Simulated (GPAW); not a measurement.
# Zr L₃ ELNES/XANES of ZrO2 (P4_2/nmc) from DFT

How does the Zr L₃ edge of ZrO2 (P4_2/nmc) move when the bonds are compressed or stretched?

Method: X-ray absorption from dipole matrix elements to empty bands, plane-wave PAW PBE, in GPAW 26.7.0.

## 1. Starting point

It takes space group P4_2/nmc (No. 137, tetragonal). The conventional cell has a = 3.596 Å, b = 3.596 Å, c = 5.177 Å, α = 90.00°, β = 90.00°, γ = 90.00°. Nearest to Zr lie 8 O at 2.08 to 2.37 Å. Nearest to O lie 4 Zr at 2.08 to 2.37 Å. Farther neighbours and most contacts between anions are not listed.

Structure file:

```
Zr O
1.0
     3.59610    0.00000    0.00000
     0.00000    3.59610    0.00000
     0.00000    0.00000    5.17700
Zr O
2 4
Direct
  0.50000 0.50000 0.50000
  0.00000 0.00000 0.00000
  0.50000 0.00000 0.79700
  0.50000 0.00000 0.29700
  0.00000 0.50000 0.70300
  0.00000 0.50000 0.20300
```

## 2. The field without a hole

The ground state comes first: it tells whether the system has a gap, which decides how the excited electron is treated.

scf.py

```python
import numpy as np
from ase import Atoms
from ase.parallel import parprint, paropen
from gpaw import GPAW, PW, FermiDirac, Mixer, MixerDif, setup_paths
from gpaw.test import gen
setup_paths.insert(0, '.')
gen('Zr', name='nch2p', xcname='PBE', corehole=(2, 1, 0), write_xml=True)
from gpaw.mpi import world
world.barrier()

atoms = Atoms('Zr2O4',
    cell=[[3.5961, 0, 0],
     [0, 3.5961, 0],
     [0, 0, 5.177]],
    scaled_positions=[[0.5, 0.5, 0.5],
     [0, 0, 0],
     [0.5, 0, 0.797],
     [0.5, 0, 0.297],
     [0, 0.5, 0.703],
     [0, 0.5, 0.203]],
    pbc=True)
atoms.calc = calc = GPAW(legacy_gpaw=True, mode=PW(500, force_complex_dtype=True), xc='PBE', setups={0: 'nch2p'},
    kpts={'size': (7, 7, 5), 'gamma': True}, occupations=FermiDirac(0.05),
    charge=0, mixer=Mixer(0.1, 5, 50), maxiter=150,
    convergence={'density': 0.0001, 'eigenstates': 1e-6}, txt='scf.txt')
energy = atoms.get_potential_energy() + calc.get_reference_energy()
ef = calc.get_fermi_level()
out = dict(energy=energy, fermi=ef, forces=atoms.get_forces().tolist())
parprint(f'all-electron energy {energy:.4f} eV, Fermi level {ef:.4f} eV')
ev = np.array([[calc.get_eigenvalues(k, s) for k in range(len(calc.get_ibz_k_points()))] for s in range(calc.get_number_of_spins())])
out['homo'], out['lumo'], out['counts'] = ev[ev < ef].max(), ev[ev > ef].min(), sorted(set((ev < ef).sum((0, 2)).tolist()))
out['filled'] = (ev[:, 0] < ef).sum(1).tolist()
import json
with paropen('out.json', 'w') as f:
    json.dump(out, f)
```

The run is started by

```console
$ OMP_NUM_THREADS=1 mpirun -n 4 gpaw python scf.py
```

Numbers of over 12 decimals in the logs are rounded to 6 here.

The log of the run:

```text
Input parameters:
  convergence: {density: 0.0001,
                eigenstates: 1e-06}
  kpts: {gamma: True,
         size: (7, 7, 5)}
  maxiter: 150
  mixer: {backend: pulay,
          beta: 0.1,
          method: separate,
          nmaxold: 5,
          weight: 50}
  mode: {ecut: 500.0,
         force_complex_dtype: True,
         name: pw}
  occupations: {fixmagmom: False,
                name: fermi-dirac,
                width: 0.05}
  setups: {0: nch2p}
  xc: PBE

Initialize ...

[... PAW data sets ...]

Reference energy: -203950.552712  # eV

Spin-paired calculation

[... convergence settings ...]
Symmetries present (total): 8
  [... symmetry matrices ...]

245 k-points: 7 x 7 x 5 Monkhorst-Pack grid
30 k-points in the irreducible part of the Brillouin zone
       k-points in crystal coordinates                weights
   0:     0.00000000    0.00000000    0.00000000          1/245
   1:     0.00000000    0.00000000    0.20000000          2/245
   2:     0.00000000    0.00000000    0.40000000          2/245
   3:     0.14285714    0.00000000    0.00000000          4/245
   4:     0.14285714    0.00000000    0.20000000          8/245
   5:     0.14285714    0.00000000    0.40000000          8/245
   6:     0.14285714    0.14285714    0.00000000          4/245
   7:     0.14285714    0.14285714    0.20000000          8/245
   8:     0.14285714    0.14285714    0.40000000          8/245
   9:     0.28571429    0.00000000    0.00000000          4/245
          ...
  29:     0.42857143    0.42857143    0.40000000          8/245

Wave functions: Plane wave expansion
  Cutoff energy: 500.000 eV
  Number of coefficients (min, max): 1670, 1731
  Pulay-stress correction: 0.000000 eV/Ang^3 (de/decut=0.000000)
  Using FFTW library
  Wavefunction extrapolation:
    Improved wavefunction reuse through dual PAW basis

Occupation numbers: Fermi-Dirac:
  width: 0.0500  # eV

Eigensolver
   Davidson(niter=2)

Densities:
  Coarse grid: 20*20*27 grid
  Fine grid: 40*40*54 grid
  Total Charge: 0.000000

Density mixing:
  Method: separate
  Backend: pulay
  Linear mixing parameter: 0.1
  old densities: 5
  Width of damping distribution: 1.1
  Damping of long wavelength oscillations: 50

[... Hamiltonian set-up ...]
Number of atoms: 6
Number of atomic orbitals: 42
Number of bands in calculation: 33
Number of valence electrons: 48
Bands to converge: occupied

... initialized

Initializing position-dependent things.

Density initialized from atomic densities
Creating initial wave functions:
  33 bands from LCAO basis set

Positions:
   0 Zr     1.798050    1.798050    2.588500    ( 0.0000,  0.0000,  0.0000)
   1 Zr     0.000000    0.000000    0.000000    ( 0.0000,  0.0000,  0.0000)
   2 O      1.798050    0.000000    4.126069    ( 0.0000,  0.0000,  0.0000)
   3 O      1.798050    0.000000    1.537569    ( 0.0000,  0.0000,  0.0000)
   4 O      0.000000    1.798050    3.639431    ( 0.0000,  0.0000,  0.0000)
   5 O      0.000000    1.798050    1.050931    ( 0.0000,  0.0000,  0.0000)

Unit cell:
           periodic     x           y           z      points  spacing
  1. axis:    yes    3.596100    0.000000    0.000000    20     0.1798
  2. axis:    yes    0.000000    3.596100    0.000000    20     0.1798
  3. axis:    yes    0.000000    0.000000    5.177000    27     0.1917

  Lengths:   3.596100   3.596100   5.177000
  Angles:   90.000000  90.000000  90.000000

Effective grid spacing dv^(1/3) = 0.1837

iter:   1   -61.832686
iter:   2   -57.922476   -0.53  -0.88
iter:   3   -54.381341   -0.01  -0.99
iter:   4   -54.505962   -1.46  -1.37
iter:   5   -54.552763   -1.85  -1.41
iter:   6   -54.489435   -1.34  -1.91
iter:   7   -54.622017   -1.66  -2.22
iter:   8   -54.461254   -1.86  -1.84
iter:   9   -54.461125   -2.56  -2.50
iter:  10   -54.460611c  -2.94  -2.71
iter:  11   -54.460721c  -3.72  -3.13
iter:  12   -54.460771c  -5.13  -3.33
iter:  13   -54.460983c  -4.79  -3.27
iter:  14   -54.460782c  -4.54  -3.15
iter:  15   -54.460786c  -5.26  -4.30c
iter:  16   -54.460786c  -6.64c -4.21c

Converged after 16 iterations.

Dipole moment: (-0.000000, 0.000000, 0.000000) |e|*Ang

Energy contributions relative to reference atoms: (reference = -203950.552712)

Kinetic:        +41.776864
Potential:      -47.777485
External:        +0.000000
XC:             -48.870311
Entropy (-ST):   -0.000000
Local:           +0.410146
SIC:             +0.000000
--------------------------
Free energy:    -54.460786
Extrapolated:   -54.460786

Showing only first 2 kpts
 Kpt  Band  Eigenvalues  Occupancy
  0    22      7.25358    2.00000
  0    23      7.26613    2.00000
  0    24     11.39297    0.00000
  0    25     11.91946    0.00000

  1    22      7.29258    2.00000
  1    23      7.29258    2.00000
  1    24     11.49504    0.00000
  1    25     12.06739    0.00000

Fermi level: 8.71006

Gap: 4.014 eV
Transition (v -> c):
  (s=0, k=12, n=23, [0.29, 0.14, 0.00]) -> (s=0, k=0, n=24, [0.00, 0.00, 0.00])
Direct/indirect transitions are different
Direct gap: 4.127 eV
Transition at: (s=0, k=0, n=23, [0.00, 0.00, 0.00])

Forces in eV/Ang:
  0 Zr    0.00000    0.00000    0.00000
  1 Zr    0.00000    0.00000    0.00000
  2 O     0.00000    0.00000    0.08520
  3 O     0.00000    0.00000    0.08131
  4 O     0.00000    0.00000   -0.08131
  5 O     0.00000    0.00000   -0.08520
Scalar-relativistic atomic PBE calculation for Zr (Zirconium, Z=40)
Core hole in 2p state (2p occupation: 6.0)
750 radial gridpoints.
|------------------------------------------------|
|------------------------------------------------|
[... the atom generator's iteration count ...]

Energy contributions:
-------------------------
Kinetic:    +3697.356999
XC:          -113.874812
Potential:  -7181.004643
-------------------------
Total:      -3597.522456

state      eigenvalue         ekin         rmax
-----------------------------------------------
1s^2.0 :  -654.617466   831.358724        0.024
2s^2.0 :   -90.722655   166.834672        0.137
2p^6.0 :   -80.942409   161.053569        0.109
3s^2.0 :   -14.868161    42.914655        0.408
3p^6.0 :   -11.674578    39.551555        0.402
3d^10.0:    -6.420682    34.317204        0.347
4s^2.0 :    -2.002043     8.963425        1.078
4p^6.0 :    -1.193129     7.088023        1.180
4d^2.0 :    -0.132306     2.901221        1.595
5s^2.0 :    -0.163087     1.040343        3.155
5p^0.0 :    -0.054032     0.527201        4.133
-----------------------------------------------
(units: Bohr and Hartree)

Generating PAW setup
Kinetic energy of the core from tauc = 3693.204002
Cutoffs:
rc(s)=2.500
rc(p)=2.520
rc(d)=2.350
rc(vbar)=2.400
rc(comp)=2.370
rc(nct)=2.520

Kinetic energy of the core states: 3629.018882
Charge: 0.0
Core electrons: 28.0
Valence electrons: 12.0
Pseudo-core charge: 0.001344
Shape function alpha=1.780
Pseudo-electron charge 7.294080
state    eigenvalue         norm
--------------------------------
4s(2) :    -2.002043     0.558495
5s(2) :    -0.163087     0.972622
4p(6) :    -1.193129     0.434398
5p(0) :    -0.054032     0.977155
4d(2) :    -0.132306     0.812057
*d    :     0.867694
--------------------------------

Diagonalizing with gridspacing h=0.050

state   all-electron     PAW
-------------------------------
4s:      -2.002043    -2.002539
4p:      -1.193129    -1.193849
4d:      -0.132306    -0.132763
*f:                    0.061535
-------------------------------
all-electron energy -204005.0135 eV, Fermi level 8.7101 eV
```

It took 12 s on 4 MPI ranks of Arm Neoverse V2, shared host; peak memory 0.2 GiB; 48 s of CPU time.

The mesh shows a gap of 4.01 eV, so the hole is first treated in a charged cell, without the excited electron.

## 3. Reference energy of the supercell

The photon energy needs a difference of total energies, so the cell and mesh of the coming hole run are first run without a hole.

scf.py, as its differences from that of step 2:

```diff
@@ -10,15 +10,21 @@
 
-atoms = Atoms('Zr2O4',
-    cell=[[3.5961, 0, 0],
-     [0, 3.5961, 0],
-     [0, 0, 5.177]],
-    scaled_positions=[[0.5, 0.5, 0.5],
+atoms = Atoms('Zr4O8',
+    cell=[[-3.5961, 3.5961, 0],
+     [-3.5961, -3.5961, 0],
+     [3.5961, 0, 5.177]],
+    scaled_positions=[[0.25, 0.75, 0.5],
+     [0.75, 0.25, 0.5],
      [0, 0, 0],
-     [0.5, 0, 0.797],
-     [0.5, 0, 0.297],
-     [0, 0.5, 0.703],
-     [0, 0.5, 0.203]],
+     [0.5, 0.5, 0],
+     [0.1485, 0.1485, 0.797],
+     [0.6485, 0.6485, 0.797],
+     [0.8985, 0.8985, 0.297],
+     [0.3985, 0.3985, 0.297],
+     [0.6015, 0.1015, 0.703],
+     [0.1015, 0.6015, 0.703],
+     [0.3515, 0.8515, 0.203],
+     [0.8515, 0.3515, 0.203]],
     pbc=True)
 atoms.calc = calc = GPAW(legacy_gpaw=True, mode=PW(500, force_complex_dtype=True), xc='PBE', setups={0: 'nch2p'},
-    kpts={'size': (7, 7, 5), 'gamma': True}, occupations=FermiDirac(0.05),
+    kpts={'size': (4, 4, 4), 'gamma': True}, occupations=FermiDirac(0.02),
     charge=0, mixer=Mixer(0.1, 5, 50), maxiter=150,
```

The log of the run:

```text
Input parameters:
  convergence: {density: 0.0001,
                eigenstates: 1e-06}
  kpts: {gamma: True,
         size: (4, 4, 4)}
  maxiter: 150
  mixer: {backend: pulay,
          beta: 0.1,
          method: separate,
          nmaxold: 5,
          weight: 50}
  mode: {ecut: 500.0,
         force_complex_dtype: True,
         name: pw}
  occupations: {fixmagmom: False,
                name: fermi-dirac,
[...]
warnings.warn(
<dir> UserWarning: Using symmetrized grid: (35,35,35).

  warnings.warn('Using symmetrized grid: ({},{},{}).\n'.format(*N_c))
<dir> UserWarning: Using symmetrized grid: (35,35,35).

  warnings.warn('Using symmetrized grid: ({},{},{}).\n'.format(*N_c))
<dir> UserWarning: Using symmetrized grid: (35,35,35).

  warnings.warn('Using symmetrized grid: ({},{},{}).\n'.format(*N_c))
all-electron energy -408010.0243 eV, Fermi level 8.2651 eV
[key lines of the parts left out:]
Converged after 21 iterations.
Dipole moment: (0.000000, 0.000000, 0.000000) |e|*Ang
Free energy:   -108.919955
Fermi level: 8.26507
```

It took 51 s on 4 MPI ranks; peak memory 0.31 GiB.

Reference energy: -408010.024 eV with the cores included.

[end of part 1 of 4]

[Banner, clock and machine lines of the logs are left out without a mark of their own.]

[Logs are printed without paths, hosts, clocks, repeated set-up lines and the standing remarks that a program may print on its own settings, such as how far it seeks lower states.]

[Hosts, paths, dates, database ids (printed as entryN), source tags and the programs' standing remarks are cut or masked in the printed files.]

[Lists of maxima count a maximum above −3 eV only where it reaches 4 % of the highest in the window and stands out from its surroundings by 2 % of it (1.5 % where it reaches 55 %); shoulders and weaker maxima are passed over, and of the rest the first, up to two pre-edge ones and the few strongest are named.]
